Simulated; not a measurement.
# CsCo2S2: parallel and opposed starts

Aim: find out whether CsCo2S2 carries moments, and which collinear order costs least.

Program: an electronic-structure code. Level of theory: PBEsol with U = 3.5 eV on Co d; plane-wave spin-polarised DFT, collinear, default PAW files, self-consistent single point. Results are calculated unless marked as measured.

**1. The starting structure**

It takes space group I4/mmm (No. 139, tetragonal). The conventional cell has a = 3.766 Å, b = 3.766 Å, c = 14.736 Å, α = 90.00°, β = 90.00°, γ = 90.00°. Nearest to Cs lie 8 S at 3.52 Å and 4 Cs at 3.77 Å. Nearest to Co lie 4 S at 2.33 Å. Nearest to S lie 4 Co at 2.33 Å and 4 Cs at 3.52 Å. Farther neighbours and most contacts between anions are not listed.

**2. Start 1: ferro ++**

The first start has every moment pointing the same way.

input.yaml

```yaml
crystal:
  lattice:
    - [-1.8828744169, 1.8828744169, 7.3679823792]
    - [1.8828744169, -1.8828744169, 7.3679823792]
    - [1.8828744169, 1.8828744169, -7.3679823792]
  atoms:
    - { symbol: Cs, position: [0.0, 0.0, 0.0] }
    - { symbol: Co, position: [0.75, 0.25, 0.5], spin: 3.0 }
    - { symbol: Co, position: [0.25, 0.75, 0.5], spin: 3.0 }
    - { symbol: S, position: [0.34345614, 0.34345614, 0.0] }
    - { symbol: S, position: [0.65654386, 0.65654386, 0.0] }
magnetization:
  spin_polarized: true
kpoints:
  mp_grid: { grid: [12, 12, 12] }
hamiltonian:
  xc: pbesol
  hubbard:
    sites: [{ species: Co, l: d, u_eff: 3.5 }]
    projectors: ortho-atomic
scf:
  occupations: { method: fermi_dirac, width: 0.1 }
checkpoint:
  write: ground.run
  compress: false
  write_wavefunctions: false
  write_every: 100000
```

On the command line:

```sh
> dft run input.yaml --threads 4 --pin off --max-ram 8192MiB --backend cpu --events-out ev --progress --plain --runs-dir out
```

Numbers of over 12 decimals in the logs are rounded to 6 here.

What it wrote:

```text
basis.fft_grid_basis auto: the FFT boxes are laid along the combinations [[1, 0, 1], [0, 1, 1], [0, 0, 1]] of the cell's own vectors, 3.766, 3.766 and 7.834 Å long. The dense box has 27×27×54 points. Along the cell's own vectors, as sized, it would have 54×54×54, 4.00 times as many. Of the 16 symmetry operations that the crystal satisfies within crystal.symmetry.tolerance (time reversal apart; of a slab, those that k [...]
Engine: dft, aarch64-unknown-linux-gnu
Pseudopotentials: kind: paw
Pseudopotential: Cs, paw, valence charge 9, recommended cutoff 420 eV (normal), Cs.paw
Pseudopotential: Co, paw, valence charge 17, recommended cutoff 420 eV (normal), Co.paw
Pseudopotential: S, paw, valence charge 6, recommended cutoff 420 eV (normal), S.paw
Functional definition: PBEsol
  exchange = pbesol_x
  correlation = pbesol_c
Crystal: 5 atoms, lattice volume = 104.484 Å³
Basis set: ecut = 420 eV, 2005 PW (Γ), FFT grids on a1+a3, a2+a3, a3
Bands: 37, of which v1, the nominal top of the filled ones, is band 28 counted from 1 (27 counted from 0)
Symmetry: 16 space group operations
Space group: I4/mmm (ITA 139), of the structure as read, at distance tolerance 4.7e-5 Å
Magnetic group: BNS 139.531 (UNI 1191), of the structure as read, at distance tolerance 4.7e-5 Å
k-points: 163 of 1728
Non-local potential: Cs, projectors of the file, l = 0: 3, l = 1: 2, l = 2: 2, l = 3: 2
Non-local potential: Co, projectors of the file, l = 0: 3, l = 1: 2, l = 2: 3, l = 3: 1
Non-local potential: S, projectors of the file, l = 0: 2, l = 1: 2, l = 2: 2
PAW form: soft (Blöchl's): semilocal exchange-correlation on the pseudo side does not see the compensation charge
PAW frozen core: Cs, regenerated for the run's functional, and the local potential with it (the file was generated under x = pbe(κ = 0.804, μ = 0.219515), c = pbe(β = 0.066725))
PAW frozen core: Co, regenerated for the run's functional, and the local potential with it (the file was generated under x = pbe(κ = 0.804, μ = 0.219515), c = pbe(β = 0.066725))
PAW frozen core: S, regenerated for the run's functional, and the local potential with it (the file was generated under x = pbe(κ = 0.804, μ = 0.219515), c = pbe(β = 0.066725))
PAW one-centre angular grid: Cs, 194 points (default); XC on 64 Gauss nodes
PAW one-centre angular grid: Co, 590 points (default); XC on 64 Gauss nodes
PAW one-centre angular grid: S, 110 points (default); XC on 64 Gauss nodes
Initial density: superposition of atomic densities (chi_scale 0.1, normalization cell, long waves kept (reshape's long-wave potential 0.11 eV rms))
Starting moments: Σ|m| = 6 μB on 2 of 5 sites
Initial wavefunctions: pseudopotential atomic-orbital guess
Functional: x = pbesol(κ = 0.804, μ = 0.123457), c = pbesol(β = 0.046)
SCF iter   1: F=—  HF=-17539.745504 eV  |F-HF|=—  |Δ(HF+E_count)|=         —  Δρ=3.72e-2 (↑2.22e-2 ↓3.72e-2)  dr2=2.37e0  dr2_m=6.35e-1  M=4.990 μB ∫|m|=5.078 μB  β_m=0.30  ethr=3.10e-3  ⟨swp⟩=7.1  Hψ=51066  notcnv=0
preconditioner: auto → Kerker (q_TF=auto, 2.452 Å⁻¹)  [metal: Δε(μ)=0.006 eV  Ē_g=9.073 eV  σ=0.100 eV  W_gap=0.01  n_scr=24 (ndim 8)  ℏωp=22.1 eV  f_vac=0.000  D(μ)=3.91/eV (n_scr^D=34)]
spin=Collinear: Kerker preconditioning applied to the charge; magnetization (m = ρ↑ − ρ↓) channel mixes plain (no charge-response kernel on spin).
SCF iter   2: F=—  HF=-17540.003127 eV  |F-HF|=—  |Δ(HF+E_count)|=   2.58e-1  Δρ=2.31e-2 (↑2.03e-2 ↓2.31e-2)  dr2=1.71e0  dr2_m=3.19e-1  M=4.996 μB ∫|m|=5.118 μB  β_m=0.30  ethr=3.10e-3  ⟨swp⟩=2.0  Hψ=16815  notcnv=0  defer=404
SCF iter   3: F=—  HF=-17540.048721 eV  |F-HF|=—  |Δ(HF+E_count)|=   4.56e-2  Δρ=1.64e-2 (↑1.46e-2 ↓1.64e-2)  dr2=7.86e-1  dr2_m=1.91e-1  M=4.995 μB ∫|m|=5.127 μB  β_m=0.30  ethr=3.10e-3  ⟨swp⟩=2.1  Hψ=13585  notcnv=0  defer=404
SCF iter   4: F=—  HF=-17540.072817 eV  |F-HF|=—  |Δ(HF+E_count)|=   2.41e-2  Δρ=1.26e-2 (↑1.26e-2 ↓1.07e-2)  dr2=2.07e-1  dr2_m=1.12e-1  M=4.995 μB ∫|m|=5.133 μB  β_m=0.30  ethr=1.43e-3  ⟨swp⟩=3.3  Hψ=19769  notcnv=0  defer=430
SCF iter   5: F=—  HF=-17540.162847 eV  |F-HF|=—  |Δ(HF+E_count)|=   9.00e-2  Δρ=1.70e-2 (↑8.00e-3 ↓1.70e-2)  dr2=1.30e-1  dr2_m=1.25e-1  M=4.958 μB ∫|m|=5.081 μB  β_m=0.30  ethr=3.76e-4  ⟨swp⟩=3.1  Hψ=20528  notcnv=0  defer=476
SCF iter   6: F=—  HF=-17540.238659 eV  |F-HF|=—  |Δ(HF+E_count)|=   7.58e-2  Δρ=7.95e-3 (↑7.95e-3 ↓7.30e-3)  dr2=1.07e-2  dr2_m=5.35e-2  M=4.974 μB ∫|m|=5.111 μB  β_m=1.00  ethr=2.36e-4  ⟨swp⟩=2.0  Hψ=18556  notcnv=0  defer=543
SCF iter   7: F=—  HF=-17540.317267 eV  |F-HF|=—  |Δ(HF+E_count)|=   7.86e-2  Δρ=3.17e-3 (↑1.01e-3 ↓3.17e-3)  dr2=9.83e-3  dr2_m=2.95e-3  M=4.957 μB ∫|m|=5.111 μB  β_m=0.30  ethr=1.94e-5  ⟨swp⟩=2.0  Hψ=22019  notcnv=0  defer=550
SCF iter   8: F=—  HF=-17540.358682 eV  |F-HF|=—  |Δ(HF+E_count)|=   4.14e-2  Δρ=3.01e-3 (↑1.69e-3 ↓3.01e-3)  dr2=3.14e-3  dr2_m=3.62e-3  M=4.958 μB ∫|m|=5.112 μB  β_m=1.00  ethr=1.79e-5  ⟨swp⟩=2.2  Hψ=17349  notcnv=0  defer=563
SCF iter   9: F=—  HF=-17540.395284 eV  |F-HF|=—  |Δ(HF+E_count)|=   3.66e-2  Δρ=2.85e-3 (↑6.85e-4 ↓2.85e-3)  dr2=2.21e-3  dr2_m=1.81e-3  M=4.940 μB ∫|m|=5.089 μB  β_m=0.30  ethr=5.70e-6  ⟨swp⟩=2.2  Hψ=18750  notcnv=0  defer=563
SCF iter  10: F=—  HF=-17540.430753 eV  |F-HF|=—  |Δ(HF+E_count)|=   3.55e-2  Δρ=4.40e-3 (↑7.54e-4 ↓4.40e-3)  dr2=4.65e-3  dr2_m=5.30e-3  M=4.915 μB ∫|m|=5.060 μB  β_m=0.30  ethr=4.02e-6  ⟨swp⟩=2.0  Hψ=14769  notcnv=0  defer=563
[...]
spin-set hold released at iteration 10 (site moments contracting): the magnetisation degrees of freedom join the quasi-Newton model from the next iteration; the mixer history was flushed
[...]
SCF 1 converged in 23 iterations: F = -17540.739443 eV  dr2 = 1.51e-8
  greatest PAW one-centre occupation: 1.003 electrons in one spin orbital (limit 2), on the Co atom at site 2 (counted from 0), in its partial waves of l = 1
Symmetry: 8 space group operations
k-points: 163 of 1728 (time reversal used)
Initial density: read from a saved state, or passed on in memory by an earlier SCF of this step, an earlier step, the calling program or the single point that the run made first
Starting moments: Σ|m| = 6 μB on 2 of 5 sites; this step starts from the density that it was given
Initial wavefunctions: those read from a saved state, or passed on in memory by an earlier step or the calling program
[...]
preconditioner: auto → Kerker (q_TF=auto, 2.452 Å⁻¹)  [metal: Δε(μ)=0.010 eV  Ē_g=10.317 eV  σ=0.100 eV  W_gap=0.03  n_scr=24 (ndim 8)  ℏωp=22.7 eV  f_vac=0.002  D(μ)=1.55/eV (n_scr^D=2)]
spin=Collinear: Kerker preconditioning applied to the charge; magnetization (m = ρ↑ − ρ↓) channel mixes plain (no charge-response kernel on spin).
[...]
SCF 2 converged in 7 iterations: F = -17540.771627 eV  dr2 = 1.52e-9
iter 1 solved again at ethr=2.76e-12 eV; its pass at ethr=3.10e-3 eV (dr2=1.52e-9 eV) is discarded
SCF iter   1: F=—  HF=-17540.771627 eV  |F-HF|=—  |Δ(HF+E_count)|=         —  Δρ=9.07e-7 (↑9.07e-7 ↓3.76e-7)  dr2=1.52e-9  dr2_m=1.49e-10  M=4.878 μB ∫|m|=4.948 μB  β_m=0.30  ethr=2.76e-12  ⟨swp⟩=1.7  Hψ=43992  notcnv=0
preconditioner: auto → Kerker (q_TF=auto, 2.452 Å⁻¹)  [metal: Δε(μ)=0.028 eV  Ē_g=10.327 eV  σ=0.100 eV  W_gap=0.07  n_scr=24 (ndim 8)  ℏωp=22.7 eV  f_vac=0.003  D(μ)=0.90/eV (n_scr^D=2)]
spin=Collinear: Kerker preconditioning applied to the charge; magnetization (m = ρ↑ − ρ↓) channel mixes plain (no charge-response kernel on spin).
SCF iter   2: F=-17540.771627 eV  HF=-17540.771627 eV  |F-HF|=8.51e-10  |Δ(HF+E_count)|=  4.73e-11  Δρ=1.11e-6 (↑4.34e-7 ↓1.11e-6)  dr2=1.16e-9  dr2_m=4.95e-10  M=4.878 μB ∫|m|=4.948 μB  ethr=2.76e-12  ⟨swp⟩=4.0  Hψ=29264  notcnv=0
SCF 3 converged in 2 iterations: F = -17540.771627 eV  dr2 = 1.16e-9
Symmetry: 2 space group operations
k-points: 476 of 1728 (time reversal used)
iter 1 solved again at ethr=2.12e-12 eV; its pass at ethr=1.82e-6 eV (dr2=1.17e-9 eV) is discarded
SCF iter   1: F=—  HF=-17540.771627 eV  |F-HF|=—  |Δ(HF+E_count)|=         —  Δρ=1.12e-6 (↑4.33e-7 ↓1.12e-6)  dr2=1.17e-9  dr2_m=4.95e-10  M=4.878 μB ∫|m|=4.948 μB  ethr=2.12e-12  ⟨swp⟩=1.0  Hψ=163830  notcnv=0
spin=Collinear: Kerker preconditioning applied to the charge; magnetization (m = ρ↑ − ρ↓) channel mixes plain (no charge-response kernel on spin).
SCF iter   2: F=-17540.771627 eV  HF=-17540.771627 eV  |F-HF|=5.67e-8  |Δ(HF+E_count)|=   5.44e-9  Δρ=6.38e-6 (↑1.83e-6 ↓6.38e-6)  dr2=6.37e-8  dr2_m=5.15e-9  M=4.878 μB ∫|m|=4.948 μB  ethr=2.12e-12  ⟨swp⟩=1.0  Hψ=141784  notcnv=0
SCF 4 converged in 2 iterations: F = -17540.771627 eV  dr2 = 6.37e-8
Symmetry: 4 space group operations
k-points: 242 of 1728 (time reversal used)
iter 1 solved again at ethr=2.12e-12 eV; its pass at ethr=1.82e-6 eV (dr2=1.17e-9 eV) is discarded
SCF iter   1: F=—  HF=-17540.771627 eV  |F-HF|=—  |Δ(HF+E_count)|=         —  Δρ=1.12e-6 (↑4.33e-7 ↓1.12e-6)  dr2=1.17e-9  dr2_m=4.95e-10  M=4.878 μB ∫|m|=4.948 μB  ethr=2.12e-12  ⟨swp⟩=1.0  Hψ=83223  notcnv=0
spin=Collinear: Kerker preconditioning applied to the charge; magnetization (m = ρ↑ − ρ↓) channel mixes plain (no charge-response kernel on spin).
SCF iter   2: F=—  HF=-17540.771627 eV  |F-HF|=—  |Δ(HF+E_count)|=   1.92e-8  Δρ=1.31e-5 (↑6.57e-6 ↓1.31e-5)  dr2=3.23e-7  dr2_m=1.42e-8  M=4.878 μB ∫|m|=4.948 μB  ethr=1.82e-6  ⟨swp⟩=1.0  Hψ=58542  notcnv=0
SCF iter   3: F=-17540.771627 eV  HF=-17540.771627 eV  |F-HF|=1.39e-8  |Δ(HF+E_count)|=   2.92e-8  Δρ=2.70e-6 (↑9.74e-7 ↓2.70e-6)  dr2=1.54e-8  dr2_m=9.45e-10  M=4.878 μB ∫|m|=4.948 μB  ethr=1.82e-10  ⟨swp⟩=1.0  Hψ=37752  notcnv=0
an SCF along what the orbitals of the run's state read of its open shells (or to have them read: on a GPU, or by another smearing), with 12 of the crystal's symmetry operations given up (242 k-points in place of 163), reached no lower state that the run goes on to. This is no proof of a minimum
SCF converged after 2 iterations
Magnetization: 4.8781 μB (29.9391 up, 25.0609 down)
Absolute magnetization: 4.9472 μB (∫|ρ↑−ρ↓|, with the PAW one-centre terms)
Spin contamination: 0.0607 ħ² per cell (⟨S²⟩ above its minimum at these occupations)
Per-site moments (μB) at R_I (Å): [(0.012418, 1.453258), (2.207001, 0.962267), (2.083536, 0.962267), (0.140367, 0.962267), (0.140367, 0.962267)]
Free energy (F): -17540.771627 eV
Harris-Foulkes:  -17540.771627 eV  (|F-HF|=8.51e-10)
Internal energy: -17540.739801 eV  (E = F + TS)
E sigma→0 (E₀):  -17540.755714 eV
Entropy (-TS):   -0.031826 eV (-6.365 meV/atom)
Fermi energy:    9.162350 eV
--- Per-component energies (eV) ---
  E_band       = -807.626572
  E_kinetic    = 1256.970061
  E_local      = -11576.664041  (includes V_loc(G=0)·N_el)
  E_nonlocal   = 1019.306666
  E_hartree    = 5120.037466
  E_xc         = -677.826344
  E_vxc        = -706.517000  (∫ρ·V_xc dr)
  E_hubbard    = 2.658295  (on-site DFT+U / exact-exchange correction)
  E_vhub       = -21.678486  (the Hubbard potential's part of the band-sum identity)
  E_paw        = -9126.156130  (= ΣΔE_a)
  E_vpaw       = -1019.120828  (= ΣTr[D̂ρ^β])
  E_aug_tail   = 0.000116  (compensation charges beyond the density's cutoff)
  E_ewald      = -3559.710787
  E_core_change = 0.644897  (= ΣΔE_core)
  E_smearing   = -0.031826  (= −TS)
  E_closure    = -0.000000  (closes the sum)
  Σ components = -17540.771627   (vs F -17540.771627, Δ=0.00e0)
--- Band table (eV; the first three rows and the last of 326) ---
  k-point 0 ↑: bands = [... 24 lower, 6.5111, 6.8418, 6.8418, 8.7702, 9.2026, 9.2026, 11.2500, 11.7986, ... 5 higher]
  k-point 1 ↑: bands = [... 24 lower, 6.2941, 6.6761, 7.0391, 8.7287, 8.9172, 8.9810, 11.7756, 12.1973, ... 5 higher]
  k-point 2 ↑: bands = [... 24 lower, 6.1592, 6.3133, 7.1691, 8.4747, 8.5715, 8.5753, 12.6778, 13.2100, ... 5 higher]
  k-point 162 ↓: bands = [... 24 lower, 8.6679, 10.7880, 10.7880, 11.0024, 11.9009, 11.9009, 12.0087, 12.5091, ... 5 higher]
Occupation matrices written to <dir>
```

The job ended after 5.4 min (4 threads of Arm Neoverse V2, shared host; peak memory 4.1 GiB).

Site moment by atom:

```csv
atom,site moment (μB)
Cs1,0.01
Co2,2.21
Co3,2.08
S4,0.14
S5,0.14
```

The run ends ferromagnetic, with moments up to 2.21 μB.

**3. Order 2, typed as antiferro +−**

Now an order with opposed moments, at the same cutoff and smearing.

To compare like with like, the orbital state of the lowest run so far is carried over.

input.yaml

```yaml
crystal:
  lattice:
    - [-1.8828744169, 1.8828744169, 7.3679823792]
    - [1.8828744169, -1.8828744169, 7.3679823792]
    - [1.8828744169, 1.8828744169, -7.3679823792]
  atoms:
    - { symbol: Cs, position: [0.0, 0.0, 0.0] }
    - { symbol: Co, position: [0.75, 0.25, 0.5], spin: 3.0 }
    - { symbol: Co, position: [0.25, 0.75, 0.5], spin: -3.0 }
    - { symbol: S, position: [0.34345614, 0.34345614, 0.0] }
    - { symbol: S, position: [0.65654386, 0.65654386, 0.0] }
magnetization:
  spin_polarized: true
kpoints:
  mp_grid: { grid: [12, 12, 12] }
hamiltonian:
  xc: pbesol
  hubbard:
    occupation_matrices:
      a1_more:
        matrix:
          - [0.9892, 0.0, 0.0, 0.0, 0.0]
          - [0.0, 0.985, 0.0, 0.0, 0.0]
          - [0.0, 0.0, 0.985, 0.0, 0.0]
          - [0.0, 0.0, 0.0, 0.9835, 0.0]
          - [0.0, 0.0, 0.0, 0.0, 0.9915]
      a1_less:
        matrix:
          - [0.933, 0.0, 0.0, 0.0, 0.0]
          - [0.0, 0.3128, 0.0, 0.0, 0.0]
          - [0.0, 0.0, 0.3128, 0.0, 0.0]
          - [0.0, 0.0, 0.0, 0.9477, 0.0]
          - [0.0, 0.0, 0.0, 0.0, 0.2258]
      a2_more:
        matrix:
          - [0.9877, 0.0, 0.0, 0.0, 0.0]
          - [0.0, 0.9837, 0.0, 0.0, 0.0]
          - [0.0, 0.0, 0.9837, 0.0, 0.0]
          - [0.0, 0.0, 0.0, 0.9792, 0.0]
          - [0.0, 0.0, 0.0, 0.0, 0.9848]
      a2_less:
        matrix:
          - [0.9397, 0.0, 0.0, 0.0, 0.0]
          - [0.0, 0.1647, 0.0, 0.0, 0.0]
          - [0.0, 0.0, 0.1647, 0.0, 0.0]
          - [0.0, 0.0, 0.0, 0.8597, 0.0]
          - [0.0, 0.0, 0.0, 0.0, 0.7117]
    sites:
      - { site: 1, l: d, u_eff: 3.5, starting_ns: [{ spin: up, occupation_matrix: a1_more }, { spin: down, occupation_matrix: a1_less }] }
      - { site: 2, l: d, u_eff: 3.5, starting_ns: [{ spin: up, occupation_matrix: a2_less }, { spin: down, occupation_matrix: a2_more }] }
    projectors: ortho-atomic
scf:
  occupations: { method: fermi_dirac, width: 0.1 }
  lower_state_search: "off"
checkpoint:
  write: ground.run
  compress: false
  write_wavefunctions: false
  write_every: 100000
```

What it wrote:

```text
Warning: crystal.symmetry: narrowed to the stabiliser of the occupation matrices — unitary ops 8 → 8, anti-unitary 8 → 0; lowered by the specified shells (site 1, l: d), (site 2, l: d); largest admitted image defect 8.9e-16, smallest excluded 4.9e-1 — at a splitting's scale: the group the occupation matrices' own texture admits
[...]
Crystal: 5 atoms, lattice volume = 104.484 Å³
Basis set: ecut = 420 eV, 2005 PW (Γ), FFT grids on a1+a3, a2+a3, a3
Bands: 37, of which v1, the nominal top of the filled ones, is band 28 counted from 1 (27 counted from 0)
Symmetry: 8 space group operations
[...]
k-points: 163 of 1728 (time reversal used)
[...]
Starting moments: Σ|m| = 6 μB on 2 of 5 sites
Starting magnetic order: antiferromagnet; an inversion exchanges its spin sublattices: spin-degenerate at every k-point
[...]
SCF iter   1: F=—  HF=-17540.630168 eV  |F-HF|=—  |Δ(HF+E_count)|=         —  Δρ=7.85e-2 (↑7.85e-2 ↓4.02e-2)  dr2=4.62e0  dr2_m=2.49e0  M=0.795 μB ∫|m|=4.399 μB  β_m=0.30  ethr=3.10e-3  ⟨swp⟩=6.9  Hψ=51196  notcnv=0  defer=92
[...]
SCF iter  22: F=-17540.573188 eV  HF=-17540.573188 eV  |F-HF|=4.80e-9  |Δ(HF+E_count)|=   3.98e-9  Δρ=1.28e-6 (↑8.42e-7 ↓1.28e-6)  dr2=5.58e-9  dr2_m=1.89e-10  M=0.844 μB ∫|m|=4.254 μB  ethr=6.69e-11  ⟨swp⟩=1.0  Hψ=24872  notcnv=0
SCF 1 converged in 22 iterations: F = -17540.573188 eV  dr2 = 5.58e-9
[...]
SCF converged after 22 iterations
an eigenvalue changed by more than its tolerance at an iteration that met the thresholds in force, so the SCF went on 1 time: the last check found none over its tolerance
Magnetization: 0.8436 μB (27.9218 up, 27.0782 down)
Absolute magnetization: 4.2538 μB (∫|ρ↑−ρ↓|, with the PAW one-centre terms)
[...]
Per-site moments (μB) at R_I (Å): [(0.00635124, 1.453258), (2.221280, 0.962267), (-1.550709, 0.962267), (0.068707, 0.962267), (0.068707, 0.962267)]
Free energy (F): -17540.573188 eV
[...]
Internal energy: -17540.532571 eV  (E = F + TS)
E sigma→0 (E₀):  -17540.552880 eV
Entropy (-TS):   -0.040618 eV (-8.124 meV/atom)
Fermi energy:    9.439319 eV
[...]
--- Specified on-site occupations, and those of the state reported ---
  electrons in the specified blocks: 15.4259 specified, 15.4624 found
  site 2 (l=d) ↑: largest change of an orbital's occupation 0.2433; electrons 2.8405 specified, 3.1113 found; spectral distance 0.2261
  site 2 (l=d) ↓: largest change of an orbital's occupation 0.0917; electrons 4.9191 specified, 4.7397 found; spectral distance 0.1002
[...]
Occupation matrices written to <dir>
```

It took 60 s on 4 threads; peak memory 1.2 GiB; 3.9 min of CPU time.

Site moment by atom:

```csv
atom,site moment (μB)
Cs1,0.01
Co2,2.22
Co3,-1.55
S4,0.07
S5,0.07
```

The run ends ferrimagnetic, with moments up to 2.22 μB, 39.7 meV an atom above the first run in free energy.

[end of part 1 of 2]

[Logs and program files are shortened in this print: banners, set-up blocks, solver, clock and traceback lines can be left out without a mark of their own.]

[Logs are printed without paths, hosts, clocks, repeated set-up lines and the standing remarks that a program may print on its own settings, such as how far it seeks lower states.]

[Hosts, paths, dates, database ids (printed as entryN), source tags and the programs' standing remarks are cut or masked in the printed files.]

[Where a cell is said to come from a database of computed structures, the database is the Materials Project.]
